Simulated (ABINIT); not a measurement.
# Na3P (P6_3/mmc): RPA correlation energy against the basis

Aim: the RPA correlation energy of Na3P (P6_3/mmc) as bands and response cutoff rise.

Method: LDA and many-body steps on it, plane waves, in ABINIT 10.8.3.

Most raw output is cut from this account.

### Step 1. The structure

The structure is hexagonal, space group P6_3/mmc (No. 194). The conventional cell has a = 4.980 Å, b = 4.980 Å, c = 8.797 Å, α = 90.00°, β = 90.00°, γ = 120.00°. Nearest to Na lie 3 P at 2.88 Å and 6 Na at 3.23 Å. Nearest to Na lie 4 P at 2.93 to 3.23 Å and 7 Na at 2.94 to 3.23 Å. P has 11 Na at 2.88 to 3.23 Å nearest. Farther neighbours are not listed.

The cell and positions come from the Crystallography Open Database and are kept as given unless a step says otherwise.

### Step 2. Empty states on the mesh, 3×3×1 mesh, 653 bands

This step: ABINIT 10.8.3; DFT, LDA, plane waves, norm-conserving pseudopotentials.

The sums over transitions need many empty states on a uniform mesh; this step solves for them.

run.abi reads:

```
acell 3*1.0 Angstrom
rprim 
  4.979999999973 0.000000000006 0.000000000000
  -2.489999999992 4.312806510820 0.000000000000
  0.000000000000 0.000000000000 8.797000000000
ntypat 2
znucl 11 15
natom 8
typat 1 1 1 1 1 1 2 2
xred 
  0.000000000000 0.000000000000 0.250000000000
  0.000000000000 0.000000000000 0.750000000000
  0.333333333333 0.666666666667 0.583000000000
  0.666666666667 0.333333333333 0.083000000000
  0.333333333333 0.666666666667 0.917000000000
  0.666666666667 0.333333333333 0.417000000000
  0.333333333333 0.666666666667 0.250000000000
  0.666666666667 0.333333333333 0.750000000000
pp_dirpath "pseudos"
pseudos "Na.upf, P.upf"
ecut 38
ngkpt 3 3 1
nshiftk 1
shiftk 0 0 0
kptopt 1
chksymbreak 0
iscf -2
irdden 1
istwfk *1
nband 653
nbdbuf 58
tolwfr 1e-09
nstep 60
prtvol 0
indata_prefix "in"
outdata_prefix "out"
tmpdata_prefix "tmp"
```

Command:

```
$ OMP_NUM_THREADS=1 mpirun -n 4 abinit run.abi > log
```

Elapsed: 27 min, on 4 MPI ranks of Arm Neoverse N1, shared host; peak memory 1.1 GiB; 1.8 h of CPU time.

This step gave:

```yaml
gap: 0.3293 eV
k_of_the_valence_top: 0, 0, 0
k_of_the_conduction_bottom: 0, 0, 0
least_direct_gap: 0.3293 eV
k_points_computed: 3
lowest_point_of_the_top_converged_band_above_the_valence_top: 113.4122 eV
```

On this mesh the gap is 0.329 eV.

The density comes from a self-consistent run that is not shown.

### Step 3. RPA energy: 3×3×1 mesh, 124 bands, screening to 43.5 eV

The RPA dielectric matrix is built and inverted for each q.

This step: RPA screening on LDA, plane waves, norm-conserving pseudopotentials.

run.abi, as its differences from that of step 2:

```diff
@@ -26,10 +26,15 @@
 chksymbreak 0
-iscf -2
-irdden 1
 istwfk *1
-nband 653
-nbdbuf 58
-tolwfr 1e-09
-nstep 60
-prtvol 0
+occopt 1
+irdwfk 1
+optdriver 3
+nband 124
+ecuteps 1.6
+inclvkb 2
+awtr 1
+symchi 1
+gwcalctyp 1
+nfreqre 0
+nfreqim 8
+gwrpacorr 1
 indata_prefix "in"
```

Wall time 62 s (4 MPI ranks); peak memory 1.6 GiB.

Numbers from this step:

```
ε∞ with local fields, on this mesh, along the program's q direction : 215.0
the same without local fields                                       : 241.9
plasma frequency                                                    : 21.61 eV
plane waves in the screening matrix                                 : 135
RPA correlation energy                                              : -16.65 eV
```

Local fields lower ε∞ by 11 %. The value itself is an artefact of the mesh, where one narrow direct gap carries too much weight.

### Step 4. RPA energy: 3×3×1 mesh, 231 bands, screening to 70.7 eV

run.abi, as its differences from that of step 3:

```diff
@@ -30,4 +30,4 @@
 optdriver 3
-nband 124
-ecuteps 1.6
+nband 231
+ecuteps 2.6
 inclvkb 2
```

Elapsed: 2.4 min, on 4 MPI ranks; peak memory 1.9 GiB.

Numbers from this step:

| Property | Result |
| --- | --- |
| ε∞ with local fields, on this mesh, along the program's q direction | 213.7 |
| the same without local fields | 241.9 |
| plasma frequency | 21.61 eV |
| plane waves in the screening matrix | 247 |
| RPA correlation energy | -22.26 eV |

### Step 5. RPA energy: 3×3×1 mesh, 398 bands, screening to 108.8 eV

run.abi, as its differences from that of step 4:

```diff
@@ -30,4 +30,4 @@
 optdriver 3
-nband 231
-ecuteps 2.6
+nband 398
+ecuteps 4
 inclvkb 2
```

The job ended after 7.2 min (4 MPI ranks; peak memory 2.6 GiB; 29 min of CPU time).

Numbers from this step:

```yaml
eps_infinity_with_local_fields_on_this_mesh_along_the_program_s_q_direction: 213.4
the_same_without_local_fields: 241.9
plasma_frequency: 21.61 eV
plane_waves_in_the_screening_matrix: 513
rpa_correlation_energy: -29.68 eV
```

### Step 6. RPA energy: 3×3×1 mesh, 595 bands, screening to 144.2 eV

run.abi, as its differences from that of step 5:

```diff
@@ -30,4 +30,4 @@
 optdriver 3
-nband 398
-ecuteps 4
+nband 595
+ecuteps 5.3
 inclvkb 2
```

Run time: 18 min. Hardware: 4 MPI ranks; peak memory 3.7 GiB.

Numbers from this step:

```
ε∞ with local fields, on this mesh, along the program's q direction : 213.4
the same without local fields                                       : 241.9
plasma frequency                                                    : 21.61 eV
plane waves in the screening matrix                                 : 725
RPA correlation energy                                              : -35.44 eV
```

### Step 7. RPA energy: 3×3×1 mesh, 231 bands, screening to 136.1 eV, 4 frequencies

run.abi, as its differences from that of step 6:

```diff
@@ -30,4 +30,4 @@
 optdriver 3
-nband 595
-ecuteps 5.3
+nband 231
+ecuteps 5
 inclvkb 2
@@ -37,3 +37,3 @@
 nfreqre 0
-nfreqim 8
+nfreqim 4
 gwrpacorr 1
```

Wall time 4.1 min (4 MPI ranks); peak memory 2.2 GiB.

This step gave:

| Item | Value |
| --- | --- |
| ε∞ with local fields, on this mesh, along the program's q direction | 213.3 |
| the same without local fields | 241.9 |
| plasma frequency | 21.61 eV |
| plane waves in the screening matrix | 677 |
| RPA correlation energy | -26.29 eV |

### Step 8. The rungs together

Times are wall times on 4 MPI ranks of Arm Neoverse N1, shared host, good to a factor of about two.

```
bands  cutoff (eV)  plane waves  frequencies  E_c (eV/atom)     time
  124         43.5          135            8         -2.082     62 s
  231         70.7          247            8         -2.782  2.4 min
  398        108.8          513            8         -3.710  7.2 min
  595        144.2          725            8         -4.430   18 min
  231        136.1          677            4         -3.287  4.1 min
```

### Step 9. Results

```yaml
3x3x1_mesh_124_bands_screening_to_43p5_ev: -2.082 eV/atom
3x3x1_mesh_231_bands_screening_to_70p7_ev: -2.782 eV/atom
3x3x1_mesh_398_bands_screening_to_108p8_ev: -3.710 eV/atom
3x3x1_mesh_595_bands_screening_to_144p2_ev: -4.430 eV/atom
limit_by_the_two_highest_rungs: -5.80 eV/atom
```

**Reading.** Rows off the diagonal of bands and cutoff are checks and stay out of the ladder. The energy is still falling: −0.720 eV/atom over the last rung. A line in cutoff^(−3/2) puts the limit near -5.80 eV/atom, 31 % beyond the top rung; the pair below gives -4.73, so the estimate is rough. The value holds the valence electrons of these pseudopotentials alone, on one mesh; differences between structures converge far faster than the total.

[Paths, hosts, dates, memory and timing lines, banners, echoed tables and standing remarks are left out of the program output.]

[Logs are printed without paths, hosts, clocks, repeated set-up lines and the standing remarks that a program may print on its own settings, such as how far it seeks lower states.]

[Runs of the session that timed out or met a known fault of the program may be left out.]

[Hosts, paths, dates, database ids (printed as entryN), source tags and the programs' standing remarks are cut or masked in the printed files.]

[G0W0 gaps are taken among the corrected bands and points alone; a level outside them can change the order at an edge.]

[Where the unnamed code stands beside ABINIT at settings called matched, ABINIT's density can come from a denser mesh and the files from another edition; pairs whose starting gaps differed by over 0.03 eV were left out, so agreement reads better than it is.]
